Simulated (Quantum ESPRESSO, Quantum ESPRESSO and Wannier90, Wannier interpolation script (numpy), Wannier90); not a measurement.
**ZrN: spin Hall conductivity from Wannier functions**

Wanted: a Wannier model of ZrN with spin–orbit coupling and its spin Hall conductivity.

Main program and level: Quantum ESPRESSO and Wannier90; PBE, plane waves, spinors with spin–orbit coupling; Wannier interpolation.

The database entry behind the starting cell differs from later determinations by our own check (an axis about 0.5 % long against later determinations), so it need not match the best structure at ambient conditions.

## Step 1: The starting structure

Symmetry: Fm-3m, No. 225, cubic system. Conventional cell: a = 4.600 Å, b = 4.600 Å, c = 4.600 Å, α = 90.00°, β = 90.00°, γ = 90.00°. Zr has 6 N at 2.30 Å nearest. Nearest to N lie 6 Zr at 2.30 Å. Farther neighbours and most contacts between anions are not listed.

Structure file:

```cif
data_structure
_symmetry_space_group_name_H-M 'P 1'
_symmetry_Int_Tables_number 1
_cell_length_a 3.2527
_cell_length_b 3.2527
_cell_length_c 3.2527
_cell_angle_alpha 60.000
_cell_angle_beta 60.000
_cell_angle_gamma 60.000
_cell_volume 24.33
loop_
_atom_site_label
_atom_site_type_symbol
_atom_site_fract_x
_atom_site_fract_y
_atom_site_fract_z
_atom_site_occupancy
Zr1 Zr 0.50000 0.50000 0.50000 1
N2 N 0.00000 0.00000 0.00000 1
```

The cell is taken from the Crystallography Open Database. 

## Step 2: The state with spin–orbit coupling

Without spin–orbit coupling the spin Hall conductivity of a non-magnetic crystal vanishes, so the run uses two-component states. It also sets the energy scale for the windows of the Wannier step.

Contents of scf.in:

```
&control
  calculation = 'scf', prefix = 'w', outdir = './tmp', pseudo_dir = './pseudo'
/
&system
  ibrav = 0, nat = 2, ntyp = 2
  ecutwfc = 71
  occupations = 'smearing', smearing = 'fd', degauss = 0.003675
  nbnd = 31
  noncolin = .true., lspinorb = .true.
/
&electrons
  conv_thr = 1e-09, mixing_beta = 0.4, mixing_mode = 'plain', electron_maxstep = 100
/
CELL_PARAMETERS angstrom
 0.00000000 2.30000000 2.30000000
 2.30000000 0.00000000 2.30000000
 2.30000000 2.30000000 0.00000000
ATOMIC_SPECIES
 Zr 1.0 Zr.upf
 N 1.0 N.upf
ATOMIC_POSITIONS crystal
 Zr 0.50000000 0.50000000 0.50000000
 N 0.00000000 0.00000000 0.00000000
K_POINTS automatic
 8 8 8 0 0 0
```

The run is started by

```
> OMP_NUM_THREADS=1 mpirun -n 4 pw.x -nk 4 -in scf.in > scf.out
```

What it wrote:

```text
[excerpt: banner, timings and solver notes left out]
Program PWSCF v.7.5 starts
     bravais-lattice index     =            0
     lattice parameter (alat)  =       6.1467  a.u.
     unit-cell volume          =     164.2140 (a.u.)^3
     number of atoms/cell      =            2
     number of atomic types    =            2
     number of electrons       =        17.00
     number of Kohn-Sham states=           31
     kinetic-energy cutoff     =      71.0000  Ry
     charge density cutoff     =     284.0000  Ry
     scf convergence threshold =      1.0E-09
     mixing beta               =       0.4000
     number of iterations used =            8  plain     mixing
     Exchange-correlation= PBE
                           (   1   4   3   4   0   0   0)
     Non magnetic calculation with spin-orbit
     celldm(1)=   6.146696  celldm(2)=   0.000000  celldm(3)=   0.000000
     celldm(4)=   0.000000  celldm(5)=   0.000000  celldm(6)=   0.000000
     crystal axes: (cart. coord. in units of alat)
               a(1) = (   0.000000   0.707107   0.707107 )
               a(2) = (   0.707107   0.000000   0.707107 )
               a(3) = (   0.707107   0.707107   0.000000 )
     reciprocal axes: (cart. coord. in units 2 pi/alat)
               b(1) = ( -0.707107  0.707107  0.707107 )
               b(2) = (  0.707107 -0.707107  0.707107 )
               b(3) = (  0.707107  0.707107 -0.707107 )
     PseudoPot. # 1 for Zr read from file:
     ./pseudo/Zr.upf
     Pseudo is Norm-conserving + core correction, Zval = 12.0
     Generated using ONCVPSP code by D. R. Hamann
     PseudoPot. # 2 for N  read from file:
     ./pseudo/N.upf
     Pseudo is Norm-conserving + core correction, Zval =  5.0
     Generated using ONCVPSP code by D. R. Hamann
     atomic species   valence    mass     pseudopotential
     Zr               12.00     1.00000     Zr( 1.00)
     N                 5.00     1.00000     N ( 1.00)
     48 Sym. Ops., with inversion, found
   Cartesian axes
     site n.     atom                  positions (alat units)
         1        Zr     tau(   1) = (   0.7071068   0.7071068   0.7071068  )
         2        N      tau(   2) = (   0.0000000   0.0000000   0.0000000  )
     number of k points=    29  Fermi-Dirac smearing, width (Ry)=  0.0037
                       cart. coord. in units 2pi/alat
        k(    1) = (   0.0000000   0.0000000   0.0000000), wk =   0.0019531
        k(    2) = (   0.0883883   0.0883883  -0.0883883), wk =   0.0156250
[... cut ...]
    16.3415  16.3415  21.0160  21.0160  21.5658  21.5658  21.6710  21.6710
    23.1846  23.1846  26.5389  26.5389  29.1879  29.1879  31.3734
          k =-0.0884-0.4419 0.6187 (  1658 PWs)   bands (ev):
   -31.8244 -31.8244 -11.3503 -11.3503  -9.7673  -9.7673  -9.4801  -9.4801
     2.5654   2.5654  12.0137  12.0137  12.7737  12.7737  12.9994  12.9994
    17.5050  17.5050  19.9968  19.9968  21.7775  21.7775  22.4418  22.4418
    23.5919  23.5919  27.7239  27.7239  28.7966  28.7966  30.4865
          k = 0.0000-0.3536 0.5303 (  1655 PWs)   bands (ev):
   -31.8308 -31.8308 -11.3415 -11.3415  -9.7756  -9.7756  -9.4400  -9.4400
     2.7599   2.7599  11.5206  11.5206  12.6113  12.6113  12.8669  12.8669
    18.7964  18.7964  19.1219  19.1219  21.3669  21.3669  22.2356  22.2356
    24.3492  24.3492  27.9904  27.9904  29.1401  29.1413  29.4606
          k =-0.7071 0.1768-0.0000 (  1662 PWs)   bands (ev):
   -31.8182 -31.8182 -11.3606 -11.3606  -9.7653  -9.7653  -9.4929  -9.4929
     2.2156   2.2156  12.9230  12.9230  13.2261  13.2261  13.2649  13.2649
    16.1940  16.1940  20.9844  20.9844  21.7926  21.7926  22.0906  22.0906
    22.9471  22.9471  27.4399  27.4399  27.8138  27.8138  31.8145
          k =-0.7071 0.3536 0.0000 (  1648 PWs)   bands (ev):
   -31.8179 -31.8179 -11.3528 -11.3528  -9.7302  -9.7302  -9.5717  -9.5717
     2.5188   2.5188  12.2236  12.2236  12.8049  12.8049  12.9572  12.9572
    18.6096  18.6096  18.6475  18.6475  22.0316  22.0316  22.2021  22.2021
    23.4595  23.4595  28.9447  28.9447  29.3670  29.3670  29.4812
     the Fermi energy is    17.6203 ev
!    total energy              =    -122.24338778 Ry
     estimated scf accuracy    <          1.5E-10 Ry
     smearing contrib. (-TS)   =      -0.00070150 Ry
     internal energy E=F+TS    =    -122.24268629 Ry
     The total energy is F=E-TS. E is the sum of the following terms:
     one-electron contribution =      -5.10061231 Ry
     hartree contribution      =      13.33287979 Ry
     xc contribution           =     -26.29495775 Ry
     ewald contribution        =    -104.17999603 Ry
     convergence has been achieved in  11 iterations
     XML data file, charge density, pseudopotentials, collected wavefunctions
     Called by init_run:
     Called by electrons:
     Called by c_bands:
     Called by *egterg:
     Called by h_psi:
                                        0.00s GPU  (     311 calls)
     General routines
     Parallel routines
=------------------------------------------------------------------------------=
   JOB DONE.
=------------------------------------------------------------------------------=
=------------------------------------------------------------------------------=
   JOB DONE.
=------------------------------------------------------------------------------=
```

It took 22 s on 4 MPI ranks of Intel Xeon Platinum 8259CL at 2.50GHz (Skylake/Cascade Lake), shared host.

This step gave:

```
Fermi energy : 17.62 eV
```

The run, held to time reversal, converged; its Fermi energy lies at 17.62 eV on this program's zero.

## Step 3: States along a path

A path that lies mostly off the mesh serves as the test of the interpolation.

Contents of bands.in:

```
&control
  calculation = 'bands', prefix = 'w', outdir = './tmp', pseudo_dir = './pseudo', verbosity = 'low'
/
&system
  ibrav = 0, nat = 2, ntyp = 2
  ecutwfc = 71
  occupations = 'smearing', smearing = 'fd', degauss = 0.003675
  nbnd = 31
  noncolin = .true., lspinorb = .true.
/
&electrons
  conv_thr = 1e-09, mixing_beta = 0.4, mixing_mode = 'plain', electron_maxstep = 100, diago_full_acc = .true.
/
CELL_PARAMETERS angstrom
 0.00000000 2.30000000 2.30000000
 2.30000000 0.00000000 2.30000000
 2.30000000 2.30000000 0.00000000
ATOMIC_SPECIES
 Zr 1.0 Zr.upf
 N 1.0 N.upf
ATOMIC_POSITIONS crystal
 Zr 0.50000000 0.50000000 0.50000000
 N 0.00000000 0.00000000 0.00000000
K_POINTS crystal_b
6
 0.00000000 0.00000000 0.00000000 10
 0.50000000 0.00000000 0.50000000 10
 0.62500000 0.25000000 0.62500000 10
 0.37500000 0.37500000 0.75000000 10
 0.00000000 0.00000000 0.00000000 10
 0.50000000 0.50000000 0.50000000 10
```

The run is started by

```
> OMP_NUM_THREADS=1 mpirun -n 4 pw.x -nk 4 -in bands.in > bands.out
```

What it wrote:

```text
[excerpt: banner, timings and solver notes left out]
[banner, memory and clock lines left out]
     bravais-lattice index     =            0
     lattice parameter (alat)  =       6.1467  a.u.
     unit-cell volume          =     164.2140 (a.u.)^3
     number of atoms/cell      =            2
     number of atomic types    =            2
     number of electrons       =        17.00
     number of Kohn-Sham states=           31
     kinetic-energy cutoff     =      71.0000  Ry
     charge density cutoff     =     284.0000  Ry
     Exchange-correlation= PBE
[...]
20.2844  20.2844  20.5058  20.5058  20.5502  20.5502  22.6062  22.6062
    25.0280  25.0280  25.0458  25.0458  30.1236  30.1236  30.2223
          k = 0.3536 0.3536 0.3536 (  1676 PWs)   bands (ev):
   -31.8618 -31.8618 -11.3845 -11.3845  -9.7554  -9.7554  -9.1626  -9.1626
     3.5592   3.5592  10.0042  10.0042  11.9666  11.9666  11.9764  11.9764
    20.5578  20.5578  20.6272  20.6272  20.6872  20.6872  22.3507  22.3507
    25.2043  25.2043  25.2216  25.2216  29.8563  29.8563  30.0311
     XML data file, pseudopotentials, collected wavefunctions
                                        0.00s GPU  (     577 calls)
                                        0.00s GPU  (     577 calls)
```

Run time: 22 s. Hardware: 4 MPI ranks.

## Step 4: Non-self-consistent run

This interface needs every point of a uniform mesh, without symmetry, and many empty states for the outer window.

Contents of nscf.in:

```
&control
  calculation = 'nscf', prefix = 'w', outdir = './tmp', pseudo_dir = './pseudo', verbosity = 'low'
/
&system
  ibrav = 0, nat = 2, ntyp = 2
  ecutwfc = 71
  occupations = 'smearing', smearing = 'fd', degauss = 0.003675
  nbnd = 40
  noncolin = .true., lspinorb = .true.
  nosym = .true., noinv = .true.
/
&electrons
  conv_thr = 1e-09, mixing_beta = 0.4, mixing_mode = 'plain', electron_maxstep = 100, diago_full_acc = .true.
/
CELL_PARAMETERS angstrom
 0.00000000 2.30000000 2.30000000
 2.30000000 0.00000000 2.30000000
 2.30000000 2.30000000 0.00000000
ATOMIC_SPECIES
 Zr 1.0 Zr.upf
 N 1.0 N.upf
ATOMIC_POSITIONS crystal
 Zr 0.50000000 0.50000000 0.50000000
 N 0.00000000 0.00000000 0.00000000
K_POINTS crystal
125
 0.0000000000 0.0000000000 0.0000000000 0.00800000
 0.0000000000 0.0000000000 0.2000000000 0.00800000
 0.0000000000 0.0000000000 0.4000000000 0.00800000
 ... (the rest of the uniform mesh)
```

The run is started by

```
> OMP_NUM_THREADS=1 mpirun -n 4 pw.x -nk 4 -in nscf.in > nscf.out
```

What it wrote:

```text
[excerpt: banner, timings and solver notes left out]
[banner, memory and clock lines left out]
     bravais-lattice index     =            0
     lattice parameter (alat)  =       6.1467  a.u.
     unit-cell volume          =     164.2140 (a.u.)^3
     number of atoms/cell      =            2
     number of atomic types    =            2
     number of electrons       =        17.00
     number of Kohn-Sham states=           40
     kinetic-energy cutoff     =      71.0000  Ry
     charge density cutoff     =     284.0000  Ry
[...]
Dense  grid:    13323 G-vectors     FFT dimensions: (  36,  36,  36)
     The potential is recalculated from file :
     ./tmp/w.save/charge-density
     Starting wfcs are   28 randomized atomic wfcs +   12 random wfcs
     Band Structure Calculation
     End of band structure calculation
     Number of k-points >= 100: set verbosity='high' to print the bands.
     the Fermi energy is    17.7148 ev
     (compare with:    17.6203 eV, computed in scf)
     XML data file, pseudopotentials, collected wavefunctions
                                        0.00s GPU  (    1499 calls)
                                        0.00s GPU  (    1499 calls)
```

Run time: 67 s. Hardware: 4 MPI ranks; 4.4 min of CPU time.

## Step 5: Overlaps, projections and spin matrices

Overlaps between neighbouring points give spreads and the position operator; the spin matrices serve the spin current.

Contents of pw2wan.in:

```
&inputpp
  outdir = './tmp', prefix = 'w', seedname = 'w'
  write_mmn = .true., write_amn = .true., write_spn = .true., spn_formatted = .true.
/
```

The run is started by

```
> OMP_NUM_THREADS=1 mpirun -n 4 pw2wannier90.x -in pw2wan.in > pw2wannier90.out
```

What it wrote:

```text
[excerpt: banner, timings and solver notes left out]
[banner, memory and clock lines left out]
     Reading nscf_save data
     ./tmp/w.save/
     IMPORTANT: XC functional enforced from input :
     Exchange-correlation= PBE
                           (   1   4   3   4   0   0   0)
     Any further DFT definition will be discarded
     Please, verify this is what you really want
     Reading collected, re-writing distributed wavefunctions
      Spin CASE ( non-collinear )
  Wannier mode is: standalone
  -----------------
  *** Reading nnkp
  -----------------
[...]
0.707107    0.707107    0.707107  2  1  1    1.000000
[... cut ...]
  *** Compute  A projections
  Number of local k points =      125
  AMN calculated
  ---------------
  *** Compute  M
  ---------------
  Number of local k points =      125
  MMN calculated
  ------------------
  *** Compute  Spin
  ------------------
  Number of local k points =      125
  SPIN calculated
  *** Orbital terms are not computed
  *** SHC terms are not computed
  ----------------
  *** Write bands
  ----------------
  *** Plot info is not printed
  *** Parity info is not printed
  ------------
  *** Stop pp
  ------------
     Internal routines:
     Internal routines:
```

It took 26 s on 4 MPI ranks; 1.7 min of CPU time.

## Step 6: Wannier90

The subspace is chosen for smoothness across the zone with the frozen states kept; with no localisation steps the functions are the projections of the trial orbitals on that subspace.

Contents of w.win:

```
num_wann = 20
num_bands = 32
exclude_bands = 1-8
dis_win_max = 40.02
dis_froz_max = 20.62
dis_num_iter = 100
dis_conv_tol = 1e-7
dis_mix_ratio = 0.8
num_iter = 0
conv_tol = 1e-6
conv_window = 4
num_print_cycles = 50
guiding_centres = true
spinors = true
spn_formatted = true
write_u_matrices = true
begin projections
f=0.500000,0.500000,0.500000:s;d
f=0.000000,0.000000,0.000000:s;p
end projections
begin unit_cell_cart
ang
 0.00000000 2.30000000 2.30000000
 2.30000000 0.00000000 2.30000000
 2.30000000 2.30000000 0.00000000
end unit_cell_cart
begin atoms_frac
Zr 0.50000000 0.50000000 0.50000000
N 0.00000000 0.00000000 0.00000000
end atoms_frac
mp_grid = 5 5 5
begin kpoints
 0.0000000000 0.0000000000 0.0000000000
 0.0000000000 0.0000000000 0.2000000000
 0.0000000000 0.0000000000 0.4000000000
 ... (the rest of the uniform mesh)
end kpoints
```

The run is started by

```
> OMP_NUM_THREADS=1 mpirun -n 4 wannier90.x w > wannier90.out
```

What it wrote:

```text
[excerpt: banners, tables of k-points and intermediate centres left out]
                                    SYSTEM
                                    ------
                              Lattice Vectors (Ang)
                    a_1     0.000000   2.300000   2.300000
                    a_2     2.300000   0.000000   2.300000
                    a_3     2.300000   2.300000   0.000000
                   Unit Cell Volume:      24.33400  (Ang^3)
                        Reciprocal-Space Vectors (Ang^-1)
                    b_1    -1.365910   1.365910   1.365910
                    b_2     1.365910  -1.365910   1.365910
                    b_3     1.365910   1.365910  -1.365910
 *----------------------------------------------------------------------------*
 |   Site       Fractional Coordinate          Cartesian Coordinate (Ang)     |
 +----------------------------------------------------------------------------+
 | zr   1   0.50000   0.50000   0.50000   |    2.30000   2.30000   2.30000    |
 | n    1   0.00000   0.00000   0.00000   |    0.00000   0.00000   0.00000    |
 *----------------------------------------------------------------------------*
                                ------------
                                K-POINT GRID
                                ------------
             Grid size =  5 x  5 x  5      Total points =  125
 *---------------------------------- MAIN ------------------------------------*
 |  Number of Wannier Functions               :                20             |
 |  Number of Objective Wannier Functions     :                20             |
 |  Number of input Bloch states              :                32             |
[... cut ...]
[... further iterations ...]
             <<<      Delta < 1.000E-07  over  3 iterations     >>>
             <<< Disentanglement convergence criteria satisfied >>>
        Final Omega_I    22.51528984 (Ang^2)
 +----------------------------------------------------------------------------+
 Writing checkpoint file w.chk... done
 *------------------------------- WANNIERISE ---------------------------------*
[... further iterations ...]
 | Iter  Delta Spread     RMS Gradient      Spread (Ang^2)  |<-- CONV
 +--------------------------------------------------------------------+<-- CONV
 Initial State
      0     0.263E+02     0.0000000000       26.3219643891  <-- CONV
 Final State
  WF centre and spread    1  (  2.300000,  2.300000,  2.300000 )     2.84172608
  WF centre and spread    2  (  2.300000,  2.300000,  2.300000 )     2.84172608
  WF centre and spread    3  (  2.300000,  2.300000,  2.300000 )     1.06164136
  WF centre and spread    4  (  2.300000,  2.300000,  2.300000 )     1.06164136
  WF centre and spread    5  (  2.300000,  2.300000,  2.300000 )     1.64646041
  WF centre and spread    6  (  2.300000,  2.300000,  2.300000 )     1.64646041
  WF centre and spread    7  (  2.300000,  2.300000,  2.300000 )     1.64646041
  WF centre and spread    8  (  2.300000,  2.300000,  2.300000 )     1.64646041
  WF centre and spread    9  (  2.300000,  2.300000,  2.300000 )     1.06164140
  WF centre and spread   10  (  2.300000,  2.300000,  2.300000 )     1.06164140
  WF centre and spread   11  (  2.300000,  2.300000,  2.300000 )     1.64645943
  WF centre and spread   12  (  2.300000,  2.300000,  2.300000 )     1.64645943
  WF centre and spread   13  (  0.000000, -0.000000,  0.000000 )     0.76995030
  WF centre and spread   14  ( -0.000000, -0.000000,  0.000000 )     0.76995030
  WF centre and spread   15  ( -0.000000,  0.000000,  0.000000 )     0.82888085
  WF centre and spread   16  (  0.000000,  0.000000,  0.000000 )     0.82888085
  WF centre and spread   17  (  0.000000,  0.000000, -0.000000 )     0.82888098
  WF centre and spread   18  ( -0.000000,  0.000000, -0.000000 )     0.82888098
  WF centre and spread   19  ( -0.000000, -0.000000, -0.000000 )     0.82888098
  WF centre and spread   20  (  0.000000, -0.000000, -0.000000 )     0.82888098
  Sum of centres and spreads ( 27.600000, 27.600000, 27.600000 )    26.32196439
         Spreads (Ang^2)       Omega I      =    22.515289837
        ================       Omega D      =     0.000064809
                               Omega OD     =     3.806609744
    Final Spread (Ang^2)       Omega Total  =    26.321964389
 Writing checkpoint file w.chk... done
 *---------------------------------------------------------------------------*
 |                               PLOTTING                                    |
 *---------------------------------------------------------------------------*
 All done: wannier90 exiting
```

Read from the output:

- gauge-invariant spread: 22.52 Å²
- diagonal spread: 6.48e-5 Å²
- off-diagonal spread: 3.807 Å²
- total spread: 26.32 Å²

[end of part 1 of 2]

[Logs and program files are shortened in this print: banners, set-up blocks, solver, clock and traceback lines can be left out without a mark of their own.]

[Logs are printed without paths, hosts, clocks, repeated set-up lines and the standing remarks that a program may print on its own settings, such as how far it seeks lower states.]

[Hosts, paths, dates, database ids (printed as entryN), source tags and the programs' standing remarks are cut or masked in the printed files.]

[Where a cell is said to come from a database of computed structures, the database is the Materials Project.]

[Lattice constants of own cells that a recipe calls measured were typed without a cited source.]
